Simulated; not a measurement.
# ZrSe2: what the settings do to the optical spectrum, part 2 of 2

Aim: to see which settings the spectrum of ZrSe2 depends on, and what each costs. The cell comes from an older database entry, whose edges can differ from later determinations, mostly by under a per cent.

DFT, PBE, plane-wave PAW, default files, scalar-relativistic, independent-particle optical response without local fields.

So far, electronic dielectric constant ε∞, mean over x, y and z (by symmetry where fewer were run): step 2 (spectrum) 14.2.

The database entry behind the starting cell differs from later determinations by our own check (c about 0.8 % long), so it need not match the best structure at ambient conditions.

In doubt: masses and optical values from hybrid runs of this build are listed as unsure, which bears on optical spectra.

## (5) Functional LDA (continued)

Level of this step: DFT, LDA, plane-wave PAW, default files, scalar-relativistic, independent-particle optical response without local fields.

The runs together, line E ∥ x or y. Table of Im ε, E ∥ x or y by photon energy; read off at these points:

```tsv
photon energy (eV)	base run	functional LDA
0.50	0	0
1.00	0.736	2.39
1.50	15.8	19.6
1.85	29.2	31.8
2.00	29.1	27.7
2.50	7.84	7.03
3.00	3.66	3.74
3.50	5.83	7.09
4.00	8.53	8.30
4.50	10.6	10.8
5.00	11.5	11.6
5.50	10.2	9.95
6.00	6.64	6.65
6.50	4.63	4.61
7.00	3.99	4.09
7.50	3.45	3.60
8.00	3.26	3.37
8.50	4.03	3.84
9.00	4.33	4.54
9.50	3.22	2.92
10.00	2.68	2.48
10.50	2.02	2.01
11.00	2.33	2.31
11.50	2.57	2.44
12.00	2.28	2.36
12.50	2.35	2.18
13.00	1.75	1.63
13.50	1.40	1.37
14.00	1.27	1.24
14.50	1.37	1.36
15.00	0.859	0.845
15.50	0.638	0.616
16.00	0.516	0.492
16.50	0.465	0.454
17.00	0.377	0.363
17.50	0.318	0.313
18.00	0.282	0.293
18.50	0.270	0.260
19.00	0.245	0.248
19.50	0.240	0.248
20.00	0.231	0.230
```

ε∞ goes from 14.2 to 15.2, the least direct gap goes from 1.05 to 0.976 eV, the onset goes from 1.05 to 0.976 eV and the main peak goes from 1.93 to 1.85 eV, at 1.3 times the base run's time.

## (6) Spin-orbit coupling

Does spin-orbit coupling matter here? It needs spinor wave functions, so it costs several times more.

This step: DFT, PBE, plane-wave PAW, default files, with spin-orbit coupling, independent-particle optical response without local fields.

Contents of input.yaml:

```yaml
crystal:
  lattice:
    - [3.798, 0.0, 0.0]
    - [-1.899, 3.2891644836, 0.0]
    - [0.0, 0.0, 6.192]
  atoms:
    - { symbol: Zr, position: [0.0, 0.0, 0.0] }
    - { symbol: Se, position: [0.6666666667, 0.3333333333, 0.75] }
    - { symbol: Se, position: [0.3333333333, 0.6666666667, 0.25] }
kpoints:
  mp_grid: { grid: [7, 7, 4] }
scf:
  occupations: { method: fixed }
hamiltonian:
  xc: pbe
  pseudopotentials: { kind: paw_fr }
magnetization:
  noncollinear: true
  spin_orbit: true
output:
  optics:
    e_range: [0, 20]
    de: 0.05
    sigma: 0.15
    nscf_kmesh: { grid: [9, 9, 4] }
    bands: { spectra_wanted_up_to: 20 }
```

Command:

```sh
$ dft run input.yaml --threads 4 --pin off --max-ram 8192MiB --backend cpu --events-out ev --progress --plain --runs-dir out
```

Numbers of over 12 decimals in the logs are rounded to 6 here.

The program printed:

```text
[...]
Crystal: 3 atoms, lattice volume = 77.352 Å³
Basis set: ecut = 420 eV, 1521 PW (Γ)
Bands: 54, of which v1, the nominal top of the filled ones, is band 44 counted from 1 (43 counted from 0)
[...]
k-points: 28 of 196
[...]
SCF 1 converged in 13 iterations: F = -15127.219221 eV  dr2 = 2.29e-12
[...]
SCF converged after 13 iterations
Magnetization: |M| = 0.0000 μB,  M = (+0.0000, +0.0000, +0.0000) μB
[...]
Free energy (F): -15127.219221 eV
[...]
Fermi energy:    8.841330 eV
[...]
(head of the table of spectra)
# eps_inf(xx yy zz) = 16.395636 16.395636 10.356573
# eps_inf_bands = all
# eps_inf_summed_bands(xx yy zz) = 16.369560 16.369560 10.330656
# eps_inf_completed(xx yy zz) = 16.395636 16.395636 10.356573
# k_sum = mesh_cells
# eps2_relative_error = 0.0006
# eps_inf_relative_error = 0.0037
# f_sum_n_eff(xx yy zz) = 23.169053 23.169053 23.179247 of n_electrons = 44.000000
# f_sum_n_eff_momentum_only(xx yy zz) = 21.663322 21.663322 21.661240
# n_bands = 122
# n_bands_set_by = photon_energy
# valid_up_to_ev = 29.347334
# evaluated_top_ev = 82.200000
# all_electron_strengths = true
# band_completion = completed
# lanczos_steps = 6
# wanted_up_to_ev = 20.000000
# change_inside_cells = 0.0003 (estimated)
```

The job ended after 12 min (4 threads of Intel Xeon Platinum 8259CL at 2.50GHz (Skylake/Cascade Lake), shared host; peak memory 2.8 GiB).

This step gave:

```
electronic dielectric constant ε∞, mean over x, y and z (by symmetry where fewer were run)                                                          : 14.38
absorption onset, first axis (α over 10⁴ cm⁻¹, or the direct gap if that lies higher)                                                               : 0.9098 eV
main peak of Im epsilon, first axis                                                                                                                 : 1.912 eV
photocurrent from vertical transitions in a film 500 nm thick on a perfect mirror (two passes), AM1.5G, no front reflection, all carriers collected : 51.57 mA/cm²
least direct gap on the mesh                                                                                                                        : 0.9098 eV
bands summed                                                                                                                                        : 122
spectra valid up to                                                                                                                                 : 29.35 eV
electrons in the f-sum                                                                                                                              : 23.17
```

The Im ε, E ∥ x or y has structure finer than the step of the table below, so its rows give means over 1 eV, whole bins alone (the curve runs from 0 to 20 eV). Peaks (eV: height): base run 1.9: 30.1, 5.0: 11.5; spin-orbit coupling 1.9: 29.1, 5.0: 11.4.

The runs together, line E ∥ x or y. Table of Im ε, E ∥ x or y by photon energy; means over each step:

```tsv
photon energy (eV)	base run	spin-orbit coupling
1	4.03	4.83
2	20.8	20.1
3	4.67	4.89
4	8.42	8.46
5	11.0	10.8
6	7.05	7.03
7	3.97	3.99
8	3.48	3.49
9	4.02	4.01
10	2.59	2.59
11	2.30	2.30
12	2.48	2.45
13	1.76	1.77
14	1.33	1.33
15	0.982	0.987
16	0.528	0.532
17	0.383	0.385
18	0.292	0.293
19	0.249	0.249
```

ε∞ goes from 14.2 to 14.4, the least direct gap goes from 1.05 to 0.910 eV, the onset goes from 1.05 to 0.910 eV and the main peak goes from 1.93 to 1.91 eV, at 9.6 times the base run's time.

## (7) Cost and result

Times are for 4 threads of Intel Xeon Platinum 8259CL at 2.50GHz (Skylake/Cascade Lake), shared host. Results by setting:

```tsv
no.	run	electronic dielectric constant ε∞, mean over x, y and z (by symmetry where fewer were run)	least direct gap on the mesh (eV)	time	memory (GiB)
1	spectrum	14.20	1.051	74 s	1.3
2	base functional on a coarse mesh, 7×7×4 (k not converged)	17.24	1.031	2.6 s	0.61
3	hybrid HSE06 (k not converged)	10.18	1.795	16 min	1.8
4	functional LDA	15.24	0.9764	97 s	1.3
5	spin-orbit coupling	14.38	0.9098	12 min	2.8
```

## (8) Summary of results

| Property | Result |
| --- | --- |
| electronic dielectric constant ε∞, mean over x, y and z (by symmetry where fewer were run) (independent particles) | 14.2 |
| absorption onset, first axis (α over 10⁴ cm⁻¹, or the direct gap if that lies higher) | 1.05 eV |
| main peak of Im epsilon, first axis | 1.93 eV |
| photocurrent from vertical transitions in a film 500 nm thick on a perfect mirror (two passes), AM1.5G, no front reflection, all carriers collected | 45.4 mA/cm² |

In words: ε∞ moves most in “hybrid HSE06, against base functional on a coarse mesh, 7×7×4” (-41 %), “functional LDA” (+7 %) and “spin-orbit coupling” (+1 %). Absorption passes 10⁴ cm⁻¹ from the direct gap on, 1.05 eV, in the infrared, so it absorbs across the visible. Across the runs of step 7 the electronic dielectric constant ε∞, mean over x, y and z (by symmetry where fewer were run) runs from 10.2 (hybrid HSE06 (k not converged)) to 17.2 (base functional on a coarse mesh, 7×7×4 (k not converged)), while the wall time spans a factor of 361. Excitons and phonon-assisted transitions are missing, and so are local fields; PBE gaps are as a rule too small, which pulls the onset down and ε∞ up. In the base run ε includes the program's bounded estimate of what the bands above those summed add.

[Logs are printed without paths, hosts, clocks, repeated set-up lines and the standing remarks that a program may print on its own settings, such as how far it seeks lower states.]

[Hosts, paths, dates, database ids (printed as entryN), source tags and the programs' standing remarks are cut or masked in the printed files.]
